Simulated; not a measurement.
Consider EuNiGe3, space group I4mm.

```
Eu Ni Ge
1.0
    -2.16576    2.16576    4.90648
     2.16576   -2.16576    4.90648
     2.16576    2.16576   -4.90648
Eu Ni Ge
1 1 3
Cartesian
  0.0000 0.0000 0.0160
  0.0000 0.0000 3.3947
  2.1658 0.0000 2.4275
  0.0000 2.1658 2.4275
  0.0000 0.0000 5.7228
```

Method: LDA with U = 7.8 eV on Eu f; plane-wave spin-polarised DFT, collinear, default PAW files, self-consistent single point. Run with cutoff 420 eV, 12×12×12 k-mesh, Fermi-Dirac occupations, smearing width 0.1 eV, search for lower states off, initial order ferro ++, supercell matrix ([1, 0, 0], [0, 1, 0], [0, 0, 1]), start orbitals atoms, starting moments 7 1 0 0 0 μB. The run is spin-polarised. Functional: LDA with U = 7.8 eV on Eu f. The cell is a computed entry of a database, at its computed volume; whether it is the phase that this substance takes at low temperature was not checked, so the results belong to this structure alone. The program's own search for lower states was off in the run that this rests on. The 4f shell is half filled, so it carries no orbital moment to first order.

Question: Predict the site moment.

By Hund's rule a half-filled 4f shell holds seven parallel spins, so Eu carries about 7 μB. The site moments add up to 6.84 μB, near the cell's 6.99 μB; the rest lies between the atoms. Symmetry leaves 4 kinds of site among the 5 atoms, and equivalent atoms carry values of equal size. Of the site moment by atom, the largest in size is 6.90 μB, on Eu1.

Site moment by atom:

```csv
atom,site moment (μB)
Eu1,6.90
Ni2,-0.03
Ge3,-0.01
Ge4,-0.01
Ge5,-0.01
```

Measured cost: 82 s on 4 threads of Arm Neoverse V2, shared host (SCF, LDA+U, spin-polarised, EuNiGe3, 5 atoms, k-mesh 12×12×12, cutoff 420 eV).

[Logs and program files are shortened in this print: banners, set-up blocks, solver, clock and traceback lines can be left out without a mark of their own.]

[Logs are printed without paths, hosts, clocks, repeated set-up lines and the standing remarks that a program may print on its own settings, such as how far it seeks lower states.]

[Hosts, paths, dates, database ids (printed as entryN), source tags and the programs' standing remarks are cut or masked in the printed files.]

[Where a cell is said to come from a database of computed structures, the database is the Materials Project.]
